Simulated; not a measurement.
# What TiAl (Pm-3m) distorts into, part 2 of 2

Which phase does TiAl (Pm-3m) fall into along its unstable mode, and how much energy does it gain?

DFT LDA, scalar-relativistic, plane waves, PAW.

So far, highest frequency on the path or at a solved wavevector (cm⁻¹): step 2 (response at finite wavevector) 353. Also lowest frequency on the path (cm⁻¹): step 2 -127.

The database entry behind the starting cell lists a temperature of 1381 K, so it need not match the best structure at ambient conditions.

### 6. Relaxing from the distorted cell

Starting from the lowest point found, all atoms and the cell are let go, so that strain and other modes of the same symmetry can join in.

input.yaml

```yaml
crystal:
  lattice:
    - [-3.1242198621, 0.0, 0.0]
    - [0.0, -3.1242198621, -3.1242198621]
    - [0.0, -3.1242198621, 3.1242198621]
  atoms:
    - { symbol: Ti, position: [0.5, -0.0169336287, 0.54681601] }
    - { symbol: Ti, position: [0.5, 0.5169336287, -0.04681601] }
    - { symbol: Al, position: [1.0, 1.0169364678, 0.0468238593] }
    - { symbol: Al, position: [1.0, 0.4830635322, 0.4531761407] }
kpoints:
  mp_grid: { grid: [14, 10, 10] }
hamiltonian:
  xc: lda
scf:
  occupations: { method: methfessel_paxton, width: 0.2 }
output:
  forces: true
  stress: true
  eigenvalues: true
relax:
  adjacent_minimum: "off"
  f_tol: 0.002
  max_steps: 120
  cell: { stress_tol: 0.03 }
```

Started as:

```bash
> dft run input.yaml --threads 4 --pin off --max-ram 7168MiB --backend cpu --events-out ev --progress --plain --runs-dir out
```

Numbers of over 12 decimals in the logs are rounded to 6 here.

Log:

```text
[...]
Crystal: 4 atoms, lattice volume = 60.989 Å³
Basis set: ecut = 420 eV, 1195 PW (Γ)
Bands: 19, of which v1, the nominal top of the filled ones, is band 15 counted from 1 (14 counted from 0)
Symmetry: 4 space group operations
[...]
k-points: 416 of 1400
[...]
SCF iter   1: F=—  HF=-5927.552860 eV  |F-HF|=—  |Δ(HF+E_count)|=         —  Δρ=7.49e-3  dr2=4.33e-2  ethr=1.77e-3  ⟨swp⟩=5.3  Hψ=37738  notcnv=0
[...]
SCF iter   6: F=-5927.541127 eV  HF=-5927.541127 eV  |F-HF|=3.50e-8  |Δ(HF+E_count)|=   3.61e-7  S|Δr|=    0.00e0  Δρ=1.15e-5  dr2=7.00e-8  ethr=3.33e-10  ⟨swp⟩=3.0  Hψ=32947  notcnv=0
SCF 1 converged in 6 iterations: F = -5927.541127 eV  dr2 = 7.00e-8
[...]
relax step   1: F+E_penalty+E_count = -5927.54112744 eV  Δ(F+E_penalty+E_count) = +0.000e0 eV  max|allowed force component| = 2.329e-1 eV/Å  Δτ_max = 0.0000 Å  P = +0.929 GPa  Ω = 60.989 Å³  (6 SCF iters, dr2 threshold 1.00e-7 eV, accepted)
Crystal: 4 atoms, lattice volume = 61.022 Å³
Basis set: ecut = 420 eV, 1189 PW (Γ)
[...]
iter 1 solved again at ethr=2.05e-4 eV; its pass at ethr=3.10e-3 eV (dr2=6.15e-2 eV) is discarded
[...]
SCF iter   6: F=-5927.703810 eV  HF=-5927.703810 eV  |F-HF|=3.85e-8  |Δ(HF+E_count)|=   6.35e-7  S|Δr|=    0.00e0  Δρ=1.00e-5  dr2=6.78e-8  ethr=1.33e-9  ⟨swp⟩=6.6  Hψ=39574  notcnv=0
SCF 2 converged in 6 iterations: F = -5927.703810 eV  dr2 = 6.78e-8
relax step   2: F+E_penalty+E_count = -5927.70380977 eV  Δ(F+E_penalty+E_count) = -1.627e-1 eV  max|allowed force component| = 2.367e-1 eV/Å  Δτ_max = 0.0442 Å  P = +0.284 GPa  Ω = 61.022 Å³  energy of the carried Pulay correction = -1.213e-5 eV  (6 SCF iters, dr2 threshold 4.00e-7 eV, accepted)
Crystal: 4 atoms, lattice volume = 60.235 Å³
Basis set: ecut = 420 eV, 1177 PW (Γ)
[...]
SCF iter   6: F=-5927.852849 eV  HF=-5927.852849 eV  |F-HF|=5.09e-8  |Δ(HF+E_count)|=   4.09e-7  S|Δr|=    0.00e0  Δρ=1.54e-5  dr2=1.20e-7  ethr=1.33e-9  ⟨swp⟩=6.5  Hψ=39765  notcnv=0
SCF 3 converged in 6 iterations: F = -5927.852849 eV  dr2 = 1.20e-7
relax step   3: F+E_penalty+E_count = -5927.85284889 eV  Δ(F+E_penalty+E_count) = -1.490e-1 eV  max|allowed force component| = 2.434e-1 eV/Å  Δτ_max = 0.1249 Å  P = +1.866 GPa  Ω = 60.235 Å³  energy of the carried Pulay correction = +2.827e-4 eV  (6 SCF iters, dr2 threshold 4.00e-7 eV, accepted)
[... from here on, the SCF cycles and remarks between the steps are left out ...]
relax step   4: F+E_penalty+E_count = -5927.64801613 eV  Δ(F+E_penalty+E_count) = +2.048e-1 eV  max|allowed force component| = 1.026e0 eV/Å  Δτ_max = 0.1956 Å  P = -1.759 GPa  Ω = 62.374 Å³  energy of the carried Pulay correction = -5.099e-4 eV  (7 SCF iters, dr2 threshold 4.00e-7 eV, rejected (line search))
relax step   5: F+E_penalty+E_count = -5927.87309344 eV  Δ(F+E_penalty+E_count) = -2.024e-2 eV  max|allowed force component| = 6.983e-2 eV/Å  Δτ_max = 0.0450 Å  P = -0.945 GPa  Ω = 61.580 Å³  energy of the carried Pulay correction = -2.189e-4 eV  (10 SCF iters, accepted)
relax step   6: F+E_penalty+E_count = -5927.87696530 eV  Δ(F+E_penalty+E_count) = -3.872e-3 eV  max|allowed force component| = 1.199e-2 eV/Å  Δτ_max = 0.0165 Å  P = +0.083 GPa  Ω = 61.079 Å³  energy of the carried Pulay correction = -3.346e-5 eV  (5 SCF iters, dr2 threshold 4.00e-7 eV, accepted)
relax step   7: F+E_penalty+E_count = -5927.87700146 eV  Δ(F+E_penalty+E_count) = -3.616e-5 eV  max|allowed force component| = 4.421e-3 eV/Å  Δτ_max = 0.0018 Å  P = -0.015 GPa  Ω = 61.128 Å³  energy of the carried Pulay correction = -5.159e-5 eV  (5 SCF iters, dr2 threshold 6.56e-8 eV, accepted)
relax step   8: F+E_penalty+E_count = -5927.87702131 eV  Δ(F+E_penalty+E_count) = -1.985e-5 eV  max|allowed force component| = 6.978e-4 eV/Å  Δτ_max = 0.0005 Å  P = +0.002 GPa  Ω = 61.121 Å³  energy of the carried Pulay correction = -4.900e-5 eV  (4 SCF iters, dr2 threshold 2.71e-8 eV, accepted)
relax step   9: F+E_penalty+E_count = -5927.88196509 eV  Δ(F+E_penalty+E_count) = -4.944e-3 eV  max|allowed force component| = 8.255e-4 eV/Å  Δτ_max = 0.0000 Å  P = +0.151 GPa  Ω = 61.121 Å³  stress off target by 3.60e-1 GPa  SCF on the basis re-selected at this cell (its energy is not comparable with the rows above)  (6 SCF iters)
relax step  10: F+E_penalty+E_count = -5927.88206414 eV  Δ(F+E_penalty+E_count) = -9.905e-5 eV  max|allowed force component| = 2.308e-3 eV/Å  Δτ_max = 0.0014 Å  P = -0.012 GPa  Ω = 61.199 Å³  energy of the carried Pulay correction = -2.936e-5 eV  (4 SCF iters, dr2 threshold 3.23e-7 eV, accepted)
relax step  11: F+E_penalty+E_count = -5927.88206815 eV  Δ(F+E_penalty+E_count) = -4.010e-6 eV  max|allowed force component| = 1.906e-4 eV/Å  Δτ_max = 0.0003 Å  P = -0.001 GPa  Ω = 61.196 Å³  energy of the carried Pulay correction = -2.786e-5 eV  (5 SCF iters, dr2 threshold 3.33e-10 eV, accepted)
[...]
SCF iter   3: F=-5927.882099 eV  HF=-5927.882099 eV  |F-HF|=0.00e0  |Δ(HF+E_count)|=   1.94e-7  S|Δr|=    0.00e0  Δρ=1.16e-7  dr2=5.96e-12  ethr=1.00e-12  ⟨swp⟩=4.1  Hψ=33718  notcnv=0
SCF 12 converged in 3 iterations: F = -5927.882099 eV  dr2 = 5.96e-12
relax step  12: F+E_penalty+E_count = -5927.88209865 eV  Δ(F+E_penalty+E_count) = -3.050e-5 eV  max|allowed force component| = 1.975e-4 eV/Å  Δτ_max = 0.0000 Å  P = -0.001 GPa  Ω = 61.196 Å³  stress off target by 5.26e-3 GPa  SCF on the basis re-selected at this cell (its energy is not comparable with the rows above)  (3 SCF iters)
[...]
SCF converged after 3 iterations
[...]
Free energy (F): -5927.882099 eV
[...]
Internal energy: -5927.882449 eV  (E = F + TS)
E sigma→0 (E₀):  -5927.882186 eV
Entropy (-TS):   0.000350 eV (0.088 meV/atom)
Fermi energy:    11.525549 eV
[...]
--- Forces (eV/Å), atoms counted from 1 ---
  atom   1  Ti     0.00000000    -0.00001674    -0.00000489
  atom   2  Ti     0.00000000     0.00001674     0.00000489
  atom   3  Al     0.00000000     0.00014028    -0.00019752
  atom   4  Al     0.00000000    -0.00014028     0.00019752
  max |Σ_I F_I| component: 0.00e0 eV/Å
--- Stress (GPa, compression-positive) ---
       -0.005257       0.000000      -0.000000
        0.000000       0.000561       0.000396
       -0.000000       0.000396       0.001020
  P = ⅓ Tr σ = -0.0012 GPa (-0.012 kbar)
--- Band table (eV; the first three rows and the last of 416) ---
  k-point 0: bands = [... 11 lower, 8.9439, 10.1782, 10.5456, 11.0048, 12.2300, 13.0166, 13.3621, 13.6001]
  k-point 1: bands = [... 11 lower, 8.9181, 10.3799, 10.5294, 11.0033, 12.2999, 12.9027, 13.3693, 13.6020]
  k-point 2: bands = [... 11 lower, 8.8536, 10.4573, 10.7139, 10.9996, 12.4872, 12.6149, 13.3885, 13.6094]
  k-point 415: bands = [... 11 lower, 9.1324, 10.0517, 10.0517, 11.2408, 11.2408, 12.2890, 12.2891, 13.0931]
--- Relaxed structure (10 steps of the walk, 9 accepted, 2 SCFs on fresh bases) ---
  F+E_penalty+E_count = -5927.88209865 eV   max|allowed force component| = 1.975e-4 eV/Å   (the final SCF, on the basis selected at the relaxed cell)
  cell:  # Å, volume = 61.1957 Å³
    - [-2.810477, 0.0, 0.0]
    - [0.0, -3.204017, -3.204002]
    - [0.0, -3.397958, 3.397943]
  atoms:
    - { symbol: Ti, position: [0.5, 1.7481327063695318e-7, 0.591321] }
    - { symbol: Ti, position: [0.5, 0.500000, -0.091321] }
    - { symbol: Al, position: [1.0, 0.999999, 0.089145] }
    - { symbol: Al, position: [1.0, 0.500001, 0.410855] }
```

Run time: 76 s. Hardware: 4 threads of Arm Neoverse V2, shared host; peak memory 0.69 GiB.

The steps of the relaxation:

| step | energy less that of the first step (eV) | largest force component (eV/Å) | pressure (GPa) | volume (Å³) |
| --- | --- | --- | --- | --- |
| 1 | 0.0000 | 0.2329 | 0.93 | 60.99 |
| 2 | -0.1627 | 0.2367 | 0.28 | 61.02 |
| 3 | -0.3117 | 0.2434 | 1.87 | 60.24 |
| 4 | -0.1069 | 1.0259 | -1.76 | 62.37 |
| 5 | -0.3320 | 0.0698 | -0.95 | 61.58 |
| 6 | -0.3358 | 0.0120 | 0.08 | 61.08 |
| 7 | -0.3359 | 0.0044 | -0.02 | 61.13 |
| 8 | -0.3359 | 0.0007 | 0.00 | 61.12 |
| 9* | -0.3408 | 0.0008 | 0.15 | 61.12 |
| 10 | -0.3409 | 0.0023 | -0.01 | 61.20 |
| 11 | -0.3409 | 0.0002 | 0.00 | 61.20 |
| 12* | -0.3410 | 0.0002 | 0.00 | 61.20 |

Relaxation steps marked * repeat the geometry before them on a plane-wave basis chosen anew for their cell, so energy and pressure can jump there. Relaxation step 4 was tried and not accepted.

The run keeps the 4 symmetry operations that it works with, so distortions that break them were not tested.

| cell as run | before | after | change |
| --- | --- | --- | --- |
| a (Å) | 3.124 | 2.810 | -10.0 % |
| b (Å) | 4.418 | 4.531 | +2.6 % |
| c (Å) | 4.418 | 4.805 | +8.8 % |
| volume (Å³/atom) | 15.25 | 15.30 | +0.3 % |

The atoms that moved most (Å, as changes of fractional coordinates times the final cell):

| atom | dx | dy | dz | length |
| --- | --- | --- | --- | --- |
| Ti2 | 0.000 | 0.205 | -0.097 | 0.227 |
| Ti1 | 0.000 | -0.205 | 0.097 | 0.227 |
| Al3 | 0.000 | -0.090 | 0.198 | 0.217 |
| Al4 | 0.000 | 0.090 | -0.198 | 0.217 |

This step gave:

| Item | Value |
| --- | --- |
| pressure | -0.001225 GPa |
| volume per atom | 15.30 Å³ |

The distorted start has space group P2/m; the relaxation ends in Pmma.

### 7. The new phase in its own primitive cell

The relaxed structure is symmetrised, reduced to its primitive cell and relaxed tightly, as its phonons need.

input.yaml, the sections that differ from step 6:

```yaml
crystal:
  lattice:
    - [4.5311538466, 0.0, 0.0]
    - [0.0, 2.8104770692, 0.0]
    - [0.0, 0.0, 4.8054275875]
  atoms:
    - { symbol: Ti, position: [0.75, 0.5, 0.1586790743] }
    - { symbol: Ti, position: [0.25, 0.5, 0.8413209257] }
    - { symbol: Al, position: [0.75, 0.0, 0.6608546831] }
    - { symbol: Al, position: [0.25, 0.0, 0.3391453169] }
kpoints:
  mp_grid: { grid: [10, 14, 10] }
relax:
  adjacent_minimum: "off"
  f_tol: 0.001
  max_steps: 60
  cell: { stress_tol: 0.01 }
# hamiltonian, scf, output: as in step 6
```

Log:

```text
[...]
Crystal: 4 atoms, lattice volume = 61.196 Å³
Basis set: ecut = 420 eV, 1187 PW (Γ)
Bands: 19, of which v1, the nominal top of the filled ones, is band 15 counted from 1 (14 counted from 0)
Symmetry: 8 space group operations
[...]
k-points: 288 of 1400
[...]
--- Relaxed structure (1 steps of the walk, 1 accepted, 1 SCFs on fresh bases) ---
[...]
cell:  # Å, volume = 61.1957 Å³
    - [4.5311538466, 0.0, 0.0]
    - [0.0, 2.8104770692, 0.0]
    - [0.0, 0.0, 4.8054275875]
  atoms:
    - { symbol: Ti, position: [0.75, 0.5, 0.158679] }
    - { symbol: Ti, position: [0.25, 0.5, 0.841321] }
    - { symbol: Al, position: [0.75, 0.0, 0.6608546831] }
    - { symbol: Al, position: [0.25, 0.0, 0.3391453169] }
[key lines of the parts left out:]
SCF converged after 5 iterations
Free energy (F): -5927.882099 eV
Fermi energy:    11.525550 eV
P = ⅓ Tr σ = -0.0012 GPa (-0.012 kbar)
```

Elapsed: 8.5 s, on 4 threads; peak memory 0.57 GiB.

Little changed from the start: no atom moved by 0.005 Å and no cell edge by 0.1 %.

Numbers from this step:

| Property | Result |
| --- | --- |
| pressure | -0.001227 GPa |

The largest force component left is 0.24 meV/Å and the pressure is -0.001 GPa, within the tolerances set. The cell now holds 15.30 Å³/atom.

### 8. Modes of the new phase, k-mesh 10×14×10

A relaxed structure may still be a saddle point, so its zone-centre modes are computed. No field response is asked, since the mesh shows no gap.

input.yaml: that of step 7 with these lines changed.

```diff
@@ -17,9 +17,4 @@
 output:
-  forces: true
-  stress: true
   eigenvalues: true
-relax:
-  adjacent_minimum: "off"
-  f_tol: 0.001
-  max_steps: 60
-  cell: { stress_tol: 0.01 }
+phonons:
+  method: dfpt
```

Log:

```text
zone centre: on kpoints.mp_grid the ground state, and the responses unless they are solved on pairs of k-points, stand on 288 of the mesh's 1400 k-points, reduced under 4 symmetry operations, with k and −k counted as one. Each operation leaves every solved displacement unchanged or reverses it
[...]
Crystal: 4 atoms, lattice volume = 61.196 Å³
Basis set: ecut = 420 eV, 1187 PW (Γ), exchange–correlation on 64×40×72 points (8 copies of the dense FFT grid, shifted against one another)
Bands: 19, of which v1, the nominal top of the filled ones, is band 15 counted from 1 (14 counted from 0)
Symmetry: 8 space group operations
k-points: 288 of 1400 (irreducible under 4 space group operations, time reversal used)
[...]
SCF iter   1: F=—  HF=-5927.888192 eV  |F-HF|=—  |Δ(HF+E_count)|=         —  Δρ=5.93e-3  dr2=2.10e-2  ethr=1.77e-3  ⟨swp⟩=5.2  Hψ=56165  notcnv=0
automatic band count: the SCF goes on with 23 bands, as 19 were too few: they end inside the smearing window of the response
[...]
SCF iter   2: F=—  HF=-5927.884265 eV  |F-HF|=—  |Δ(HF+E_count)|=   3.93e-3  S|Δr|=    0.00e0  Δρ=3.45e-3  dr2=7.94e-3  ethr=7.00e-5  ⟨swp⟩=1.0  Hψ=8928  notcnv=0
[...]
SCF iter   8: F=-5927.882101 eV  HF=-5927.882101 eV  |F-HF|=1.82e-12  |Δ(HF+E_count)|=  3.37e-11  S|Δr|=    0.00e0  Δρ=1.25e-7  dr2=7.15e-12  ethr=1.00e-12  ⟨swp⟩=7.0  Hψ=32025  notcnv=0
SCF 1 converged in 8 iterations: F = -5927.882101 eV  dr2 = 7.15e-12
[...]
DFPT response loops at Γ: preconditioner auto → Kerker (q_TF=auto, 2.423 Å⁻¹) (partly filled bands, converged f_vac=0.000); β = 1.00, the filter's whole step (`scf.mixing.beta` (0.50) is not read by the response loops under this deck's `scf.mixing.preconditioner`; to damp them name `kerker` or `kerker_dos`, under which they read `scf.mixing.beta`, and type it under 1.00, their step now; both keys bind the ground state too); Broyden in place of MSR1
SCF converged after 8 iterations
[...]
Free energy (F): -5927.882101 eV
[...]
Internal energy: -5927.882451 eV  (E = F + TS)
E sigma→0 (E₀):  -5927.882188 eV
Entropy (-TS):   0.000350 eV (0.088 meV/atom)
Fermi energy:    11.525549 eV
[...]
--- Band table (eV; the first three rows and the last of 288) ---
  k-point 0: bands = [... 11 lower, 8.9439, 10.1782, 10.5456, 11.0048, 12.2300, 13.0166, 13.3621, 13.6001, ... 4 higher]
  k-point 1: bands = [... 11 lower, 8.9181, 10.3799, 10.5294, 11.0033, 12.2999, 12.9027, 13.3693, 13.6020, ... 4 higher]
  k-point 2: bands = [... 11 lower, 8.8536, 10.4573, 10.7139, 10.9996, 12.4872, 12.6149, 13.3885, 13.6094, ... 4 higher]
  k-point 287: bands = [... 11 lower, 9.1324, 10.0517, 10.0517, 11.2408, 11.2408, 12.2891, 12.2891, 13.0931, ... 4 higher]
--- Phonons (Γ-DFPT): 6 representative perturbations + reference, on 288 of 1400 k-points (Σ response iterations 18) ---
  k mesh reduced under 4 symmetry operations, with k and −k counted as one. Each operation leaves every solved displacement unchanged or reverses it
  ASR residual: 5.912e-5 → 0.000e0 eV/Å²; symmetrization residual: 7.589e-6 eV/Å²
  ASR residual per site (eV/Å²): 5.91e-5 5.91e-5 8.64e-6 8.64e-6
  Γ frequencies (cm⁻¹): 0.00 0.00 0.00 146.76 162.71 189.84 231.28 267.33 276.61 323.40 325.84 330.24
  non-analytic LO–TO correction: not included (Born effective charges unavailable; polar crystals: no LO–TO splitting at Γ)
```

Wall time 54 s (4 threads); peak memory 1.4 GiB; 3.4 min of CPU time.

Numbers from this step:

```
sum-rule residual before enforcement                    : 5.91e-5 eV/Å²
point group                                             : mmm
highest optical mode at the zone centre (no LO-TO term) : 330.2 cm⁻¹
lowest optical zone-centre mode                         : 146.8 cm⁻¹
```

Patterns of degenerate modes are one choice out of their space. Modes at Γ, with each element's share of the kinetic energy:

| mode | frequency (cm⁻¹) | symmetry | Ti % | Al % |
| --- | --- | --- | --- | --- |
| 1 | 0.0 | acoustic | 64 | 36 |
| 2 | 0.0 | acoustic | 64 | 36 |
| 3 | 0.0 | acoustic | 64 | 36 |
| 4 | 146.8 | B3g | 97 | 3 |
| 5 | 162.7 | Ag | 83 | 17 |
| 6 | 189.8 | B2g | 72 | 28 |
| 7 | 231.3 | B3g | 3 | 97 |
| 8 | 267.3 | B3u | 36 | 64 |
| 9 | 276.6 | B2u | 36 | 64 |
| 10 | 323.4 | B2g | 28 | 72 |
| 11 | 325.8 | Ag | 17 | 83 |
| 12 | 330.2 | B1u | 36 | 64 |

Displacements in mode 4 (146.8 cm⁻¹), the largest set to 1:
```
Ti1  0.00  1.00  0.00
Ti2  0.00 -1.00  0.00
Al3  0.00  0.25  0.00
Al4  0.00 -0.25  0.00
```

Displacements in mode 11 (325.8 cm⁻¹), the largest set to 1:
```
Ti1  0.00  0.00  0.33
Ti2  0.00  0.00 -0.33
Al3  0.00  0.00 -1.00
Al4  0.00  0.00  1.00
```

Before it was imposed, the acoustic sum rule was missed by 5.9e-5 eV/Å². Small misses are needed for a sound result but don't prove that mesh and cutoff are converged. The lowest optical mode is real, 147 cm⁻¹.

### 9. Results

```json
{"unstable mode of the parent": "q = (0, -0.5, -0.5), 127i cm⁻¹", "depth at the lowest point sampled": "15.6 meV/atom", "largest atomic shift at that point": "0.22 Å", "space group reached (within 0.01 Å)": "Pmma", "energy gained over the parent (first relaxation, on the mesh of the frozen mode)": "102 meV/atom", "volume per atom, phase reached": "15.3 Å³", "lowest optical zone-centre mode, phase reached": "147 cm⁻¹", "highest optical mode at the zone centre (no LO-TO term), phase reached": "330 cm⁻¹"}
```

**Reading.** Along this mode the structure falls into Pmma, 102 meV/atom below the parent. At the parent's cell the well is 15.58 meV/atom deep on the steps tried, with its lowest point at a shift of 0.22 Å. Relaxing atoms and cell changes the gain by +86.23 meV/atom against the lowest step (energies at zero smearing). Most of the total comes from this relaxation. The new phase has no imaginary mode at the zone centre of its cell; other wavevectors were not checked. Of the 4 patterns followed to their end from this parent, this one ends 41.7 meV/atom above the lowest, P4/mmm. Each path keeps the symmetry of its pattern, so a lower phase may lie along a pattern not tried. With no gap, or one that is small against the smearing, the frequencies hang on the k mesh and the smearing, most of all near Kohn anomalies. The phonon runs are without spin polarisation, although the cell has an odd electron count.

[Logs are printed without paths, hosts, clocks, repeated set-up lines and the standing remarks that a program may print on its own settings, such as how far it seeks lower states.]

[Hosts, paths, dates, database ids (printed as entryN), source tags and the programs' standing remarks are cut or masked in the printed files.]
